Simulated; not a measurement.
# B_Si in SiC (F-43m), charge +1, part 2 of 2

How does the lattice of SiC (F-43m) respond to B_Si at charge +1, and which states lie at the filling edge? The model is a cell of 54 host atoms with 1 Si taken out and 1 B put in.

Plane-wave PAW DFT, r2SCAN; relaxation and single points of a defect supercell at fixed charge in a uniform background.

So far: Set-up; Geometry, r2SCAN.

### Step 3. Single point on the relaxed structure

Level of this step: plane-wave PAW DFT, r2SCAN; single point of a charged defect supercell on the structure relaxed with r2SCAN; PAW set soft_1.

This run also reports how far each state near the gap is spread.

File qp1.point/input.yaml:

```yaml
crystal:
  checkpoint: "../qp1.relax.run"
  host: checkpoint
total_charge: 1
basis:
  ecutwfc: 500
  xc_grid: 2
hamiltonian:
  xc: r2scan
  pseudopotentials: { kind: paw, paw: { folder: soft_1 } }
kpoints:
  mp_grid: { grid: [2, 2, 2], shift: [0.5, 0.5, 0.5] }
scf:
  occupations: { method: fixed }
  max_iter: 60
output:
  forces: true
  eigenvalues: true
  charged_corrections:
    epsilon: 7.06
    static_epsilon: 10.43
    defect_position: [0.333333, 0.666667, 0.666667]
  eigenstates: { localisation: true }
  populations: true
  band_densities: [{ bands: [v1, v1] }, { bands: [c1, c1] }]
  write_density: true
  write_potential: true
  volumetric_format: npy
  elf: true
checkpoint:
  read: "../qp1.relax.run"
  write: "../qp1.point.run"
  compress: false
  write_wavefunctions: false
  write_every: 100000
```

Launch:

```bash
$ dft run input.yaml --threads 4 --pin off --max-ram 7536MiB --backend cpu --events-out ev --progress --plain --runs-dir out
```

Numbers of over 12 decimals in the logs are rounded to 6 here.

The program printed:

```text
[...]
crystal.checkpoint: the structure is that of <dir>, a `relax` run, at its step 7: its result, under r2scan at a charge of 1 e; 54 atoms read, 0 with a starting moment; crystal.structure_sha256 for this input is
[...]
Crystal: 54 atoms, lattice volume = 558.142 Å³
Basis set: ecut = 500 eV, 14163 PW (Γ), exchange–correlation on 144×144×144 points (8 copies of the dense FFT grid, shifted against one another)
Bands: 161, of which v1, the nominal top of the filled ones, is band 107 counted from 1 (106 counted from 0)
Symmetry: 1 space group operations
[...]
k-points: 4 of 8 (time reversal used)
[...]
SCF iter   1: F=—  HF=-23589.691103 eV  |F-HF|=—  |Δ(HF+E_count)|=         —  Δρ=2.03e-6  dr2=1.50e-8  dr2_τ=8.63e-10  ethr=2.22e-11  ⟨swp⟩=3.0  Hψ=1509  notcnv=0
[...]
SCF iter   2: F=-23589.691103 eV  HF=-23589.691103 eV  |F-HF|=3.60e-9  |Δ(HF+E_count)|=   5.94e-9  Δρ=1.27e-6  dr2=5.97e-9  dr2_τ=9.68e-11  ethr=7.00e-12  ⟨swp⟩=7.0  Hψ=3094  notcnv=0
SCF 1 converged in 2 iterations: F = -23589.691103 eV  dr2 = 5.97e-9
[...]
SCF converged after 2 iterations
Free energy (F): -23589.691103 eV
[...]
Internal energy: -23589.691103 eV  (E = F + TS)
E sigma→0 (E₀):  -23589.691103 eV
Fermi energy:    9.190693 eV
[...]
--- Forces (eV/Å), atoms counted from 1 ---
  atom   1  Si     0.00234788     0.00504656     0.00155552
  atom   2  C     -0.00288808    -0.00395649     0.00111882
  [... 14 atoms left out ...]
  atom  17  Si    -0.00427841     0.00128636     0.00276781
  atom  18  C     -0.00190437     0.00538279    -0.00450783
  [... 2 atoms left out ...]
  atom  21  Si    -0.00622369    -0.00053827     0.00601751
  [... 7 atoms left out ...]
  atom  29  Si     0.00553554    -0.00010345     0.00760078
  atom  30  C      0.00249823     0.00076032    -0.00851209
  [... 2 atoms left out ...]
  atom  33  Si    -0.00431021     0.00023968     0.00483424
  atom  34  C      0.00484858    -0.00017294    -0.00543956
  atom  35  B     -0.00307974     0.00400023     0.01518602
  atom  36  C     -0.00182503    -0.00277560    -0.01151417
  [... 14 atoms left out ...]
  atom  51  Si    -0.00341915     0.00256508     0.00172243
  [... 3 atoms left out ...]
  max |Σ_I F_I| component: 2.92e-3 eV/Å
--- Charged-cell corrections in eV (Makov–Payne, q = +1.000 e, ε = 7.060 of the electrons, 10.430 with the ions) ---
[...]
E_corr1          = +0.357746  (monopole, q²α_M/2εL)
  F Makov-Payne    = n/a  (the rows are of the electrons' constant alone; dft place-levels tells what screens the charge)
[...]
--- Band table (eV) ---
[...]
[... further k-points left out ...]
--- Löwdin populations: 54 sites ---
  site symbol       q [e]
     0     Si      2.9336
     1      C      4.9464
  [... 14 atoms left out ...]
    16     Si      2.9486
    17      C      4.7510
  [... 2 atoms left out ...]
    20     Si      2.9465
  [... 7 atoms left out ...]
    28     Si      2.9487
    29      C      4.7507
  [... 2 atoms left out ...]
    32     Si      2.9472
    33      C      4.7526
    34      B      2.8959
    35      C      4.7418
  [... 14 atoms left out ...]
    50     Si      2.9464
  [... 3 atoms left out ...]
  spilling = 0.009660 (of n_electrons = 214.000000)
--- Band densities, each state counted as filled ---
  window                                       electrons  max residual (eV)  cut levels
  bands: [v1, v1]                               2.000000             1.0e-9           0
  bands: [c1, c1]                               2.000000             2.4e-5           0
```

The job ended after 24 s (4 threads of Arm Neoverse V1, shared host; peak memory 2.4 GiB; 95 s of CPU time).

States next to the filling edge at the first k-point, on the run's own zero (eigenstates.tsv). The participation number counts the atoms that a state is spread over, of 54; bands count from 0.

| spin | band | energy (eV) | occupation | participation | largest share on | share |
| --- | --- | --- | --- | --- | --- | --- |
| both | 101 | 8.424 | 2.00 | 36.7 | C36 | 0.05 |
| both | 102 | 8.441 | 2.00 | 39.3 | C36 | 0.05 |
| both | 103 | 8.485 | 2.00 | 37.6 | C36 | 0.06 |
| both | 104 | 8.619 | 2.00 | 40.2 | C36 | 0.04 |
| both | 105 | 8.679 | 2.00 | 38.2 | C34 | 0.05 |
| both | 106 | 9.191 | 2.00 | 36.7 | C18 | 0.06 |
| both | 107 | 9.282 | 0.00 | 30.2 | C34 | 0.09 |
| both | 108 | 12.121 | 0.00 | 49.6 | Si7 | 0.03 |
| both | 109 | 12.133 | 0.00 | 49.4 | Si1 | 0.03 |
| both | 110 | 12.149 | 0.00 | 49.4 | Si9 | 0.03 |
| both | 111 | 12.878 | 0.00 | 50.2 | Si11 | 0.03 |

Valence electrons by atom (Löwdin), nearest atoms first, with the excess over far atoms of the same element, which can also hold differences between inequivalent host sites (the log counts sites from 0):

| atom | distance from the centre (Å) | electrons | excess |
| --- | --- | --- | --- |
| B35 | 0.07 | 2.896 | - |
| C36 | 1.75 | 4.742 | -0.195 |
| C18 | 1.77 | 4.751 | -0.186 |
| C30 | 1.78 | 4.751 | -0.186 |
| C34 | 1.80 | 4.753 | -0.185 |
| Si21 | 3.04 | 2.947 | 0.010 |
| Si51 | 3.04 | 2.946 | 0.010 |
| Si33 | 3.04 | 2.947 | 0.011 |

Smooth density of the highest filled band in the ac plane at fractional y = 0.667, through the centre, with atoms of Si and B within 0.45 Å of it.

Ten steps, logarithmic in the rise over the least value, from '_' (0.01 × 1e-2 Å⁻³) to '@' (3.29 × 1e-2 Å⁻³), each cell a mean:
```
::----====--::..::::--======--......::--====--::::..
::====--::..______--====--::..______::--::::....____
..==++++==..__......==++==--..__......====--::____..
==--++****==..--======****++--..::==----++++==::..--
**######%%**====**##########++----++**********==--++
##%%@@@@%%##**++##@@@@@@%%####++--**##%%####**++====
**%%@@@@%%####**##@@@@@@%%####**--++##%%%%##**++==--
==##%%%%##****##**%%%%%%%%****++----++******++====--
::--++**++====++****++++++++==--::::::--====--::::::
::--------::..::++**++--::::::......------::..______
..--====::..____::==++++==--..__....::====--..______
----==++++--..::--==++**##++--..::------++++==::..--
****++****++----++##########**----++**++++****==::==
##%%%%##****++--**%%@@@@%%####++--**##%%##****++====
**%%%%##**++++--==##@@@@%%##**++--++##%%##****++==--
==**##**++====----++##%%##**++++----++****++++====::
::--==++==--::..::::==++++++==--::::::--====--::::..
::------::..______::--------::..__..----::::..______
..--====--..____....--==--::..____..--====--..______
--::==++++--..::------++++==::__..::--==++++==....::
****++****++--::++**********==::::==++++****++==::==
**%%%%##****==--++##%%%%##**++==::++########**++--==
**##%%##**++++--==##%%%%##**++==::==########**++==--
--++****++====--::==**##**++==--::::==******++====::
```
Columns run along a (9.2 Å), rows up along c (9.2 Å). Atoms in or near the plane, at fractional coordinates: Si at (0.00, 0.00), Si at (0.00, 0.33), Si at (0.00, 0.67), Si at (0.33, 0.00), Si at (0.33, 0.34), B at (0.33, 0.67), Si at (0.67, 0.00), Si at (0.66, 0.34), Si at (0.66, 0.67).

Smooth density of the lowest empty band in the ac plane at fractional y = 0.667, through the centre, with atoms of Si and B within 0.45 Å of it.

Ten steps, logarithmic in the rise over the least value, from '0' (0.000 Å⁻³) to '9' (0.053 Å⁻³), each cell a mean:
```
33112221332122321111123322
66530003566421001443100024
78753003678752002465420025
68874201578864202466642124
57886532258876421356654213
24678765425787641124666421
11368877631577753102466541
11246766553256663111245542
22124443576323442221123321
44311113688631111454200012
56531014689863102466420013
56653113689975212466532002
35664312479986421356654211
12456532245777641123565421
10245553111467653101466541
11134543111356653111245542
22112321232234442231013321
55420001455311112565300013
66641002467531003577520013
56753101467753103577642002
35664310246764312467754201
12455531113565421234665420
10245553110355541101466642
21134543211234542101345542
```
Columns run along a (9.2 Å), rows up along c (9.2 Å). Atoms in or near the plane, at fractional coordinates: Si at (0.00, 0.00), Si at (0.00, 0.33), Si at (0.00, 0.67), Si at (0.33, 0.00), Si at (0.33, 0.34), B at (0.33, 0.67), Si at (0.67, 0.00), Si at (0.66, 0.34), Si at (0.66, 0.67).

Valence density in the ac plane at fractional y = 0.667, through the centre, with atoms of Si and B within 0.45 Å of it. It is the smooth field of the valence electrons, not physical close to the nuclei.

Ten even steps from '0' (0.1 e/Å³) to '9' (1.1 e/Å³), each cell a mean:
```
01221121101211121011211121
23210001233210001233200012
35531000245310001355310001
35752000247631001257631001
35885311258963211358863111
36898543468996422357986422
25677665467776531146666531
02443345345443431013333320
01221113444311121111211121
33210001344210001233200012
35421000145310001355310001
36752000146641001257631001
36885211247974211358863111
46897532257997532357986422
25666642135666531146666531
02433332013333331013433320
01221111111211121111211121
33210001233210001233200012
35420000245420001345310001
36652000146641001256531001
36885211247874211258863111
46897532247887422357986422
25666642135666531146666531
02443332013433331013433320
```
Columns run along a (9.2 Å), rows up along c (9.2 Å). Atoms in or near the plane, at fractional coordinates: Si at (0.00, 0.00), Si at (0.00, 0.33), Si at (0.00, 0.67), Si at (0.33, 0.00), Si at (0.33, 0.34), B at (0.33, 0.67), Si at (0.67, 0.00), Si at (0.66, 0.34), Si at (0.66, 0.67).

From the caveats of place-levels on the r2SCAN run of this state at a 2×2×2 shifted mesh, each cut to its opening words:

- charge +1: it parts from the run at its places by a charge that spreads by about 2.6 Å along one vector (1.3 Å or more is wide), by its potential at epsilon 7.06, taken [...]
- charge +1: a band-filling correction moves a carrier to the host's band edge, which changes its energy by -0.093 eV
- charge +1: its alignment with the host at atomic sites is doubtful: the mean over the far sites moves by -0.0716 eV from their farther parts to their nearer, more than [...]
- charge +1: filled levels lie above empty ones at the fixed electron count

### Step 4. What came out

```
charge                                                                 : +1
total moment                                                           : none, the run has no spin polarisation
energy gained in the first finished relaxation of this state as set up : 2.16 eV, from the randomly displaced start
largest displacement from the ideal sites                              : 0.14 Å
neighbours of B35                                                      : C 1.70, C 1.77, C 1.77, C 1.86, Si 2.99, Si 3.01, Si 3.01, Si 3.03, Si 3.03, Si 3.05, Si 3.05, Si 3.07, Si 3.07 Å
move of B35 off its site                                               : 0.06 Å
states at the filling edge                                             : highest filled above lowest empty
```

In words: At charge +1 the cell relaxes by 2.16 eV from its start (a figure that depends in part on that start) in its first finished relaxation; after the last one (r2SCAN) atoms stand up to 0.14 Å from the ideal sites. place-levels (r2SCAN) holds charge +1 at 0 μB (lowest) and 2 μB (0.14 eV over the lowest), and puts (+1/0) at -0.03 eV (with band filling) above the valence top, with a gap of 1.71 eV. The energy fell by 2.156 eV from the randomly displaced start; against the sites as typed, C36 ends farthest off, by 0.14 Å, once the mean shift is taken out. Against a neutral run at the same places, place-levels reads the difference in charge as wide (2.62 Å where it is widest against the cell, wide from 1.31 Å); the carrier so read can be that of either run. Under r2SCAN at a 2×2×2 shifted mesh, the highest filled level lies above the lowest empty one, over k-points or spin channels, which fixed occupations don't describe. Under r2SCAN at a 2×2×2 shifted mesh, the place-levels run that reads this state adds a band-filling term of -0.09 eV, which it does where it finds carriers beyond a band edge of the host. What this leaves open: r2SCAN makes the gap too small and tends to spread out bound carriers.

[Logs are printed without paths, hosts, clocks, repeated set-up lines and the standing remarks that a program may print on its own settings, such as how far it seeks lower states.]

[Hosts, paths, dates, database ids (printed as entryN), source tags and the programs' standing remarks are cut or masked in the printed files.]

[A defect's name tells the site on which it was built; relaxed atoms can leave that site.]

[For some hosts the program warned that the k-mesh of the response run may be too coarse for force constants and the static dielectric constant; such warnings are not shown here.]
